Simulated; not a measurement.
## BP (F-43m): energy less the reference against strain, fitted and tested on a withheld row

System: BP (F-43m), 1 B and 1 P in the cell. From the study “BP (F-43m): modes against uniaxial strain along [001]”.

Method: DFT PBE, scalar-relativistic, plane waves, PAW; PAW set soft_1. Settings shared by all rows: cutoff 420 eV. Only the zone centre was solved, so an instability at another wavevector cannot show here.

Stress is positive in compression; energies are extrapolated to zero smearing, and E0 is that at rest; the edges not held and the atoms are relaxed in each cell.

Computed values, one withheld:

| strain (%) | energy less the reference (meV/atom) |
| --- | --- |
| -4 | 18.49 |
| -3 | 10.40 |
| -2 | 4.63 |
| -1 | 1.16 |
| 0 | 0.00 |
| 1 | 1.15 |
| 2 | ? |
| 3 | 10.28 |
| 4 | 18.22 |

**Question.** Choose a law, fit it, and give the withheld energy less the reference (strain = 2 %).

**Law.** Counted from rest, the energy starts with the square of the strain, and a cubic term holds the first anharmonic part. In symbols, E = c2 x² + c3 x³, x in %, with energy less the reference in meV/atom.

**Fit.** Least squares on 7 rows gives c2 = 1.1477 and c3 = -0.0021451.

| strain (%) | computed | fit | computed − fit |
| --- | --- | --- | --- |
| -4 | 18.49 | 18.500 | -0.010 |
| -3 | 10.40 | 10.387 | 0.013 |
| -2 | 4.63 | 4.608 | 0.022 |
| -1 | 1.16 | 1.150 | 0.010 |
| 1 | 1.15 | 1.146 | 0.004 |
| 3 | 10.28 | 10.271 | 0.009 |
| 4 | 18.22 | 18.226 | -0.006 |

The cubic term is negative, so stretching costs less than compression of the same size.

**Prediction.** At strain = 2 % the law predicts 4.574 meV/atom. The computed value is 4.58 meV/atom, within one unit of its last digit of the prediction. The row lies between fitted rows, so this is an interpolation. The miss is of the size of the rounding of the printed values.

Wall times in the study that this comes from, which may hold more runs than are used here (PBE, BP, 2 atoms, cutoff 420 eV), all on 4 threads of Arm Neoverse V2, shared host:

| run | k-mesh | runs | wall time |
| --- | --- | --- | --- |
| cell relaxation | 10×10×10 | 1 | 1.4 s |
| cell relaxation | 12×12×12 | 9 | 1.1 to 3.7 s each |
| DFPT phonons | 12×12×12 | 9 | 9 to 28 s each |

[Hosts, paths, dates, database ids (printed as entryN), source tags and the programs' standing remarks are cut or masked in the printed files.]
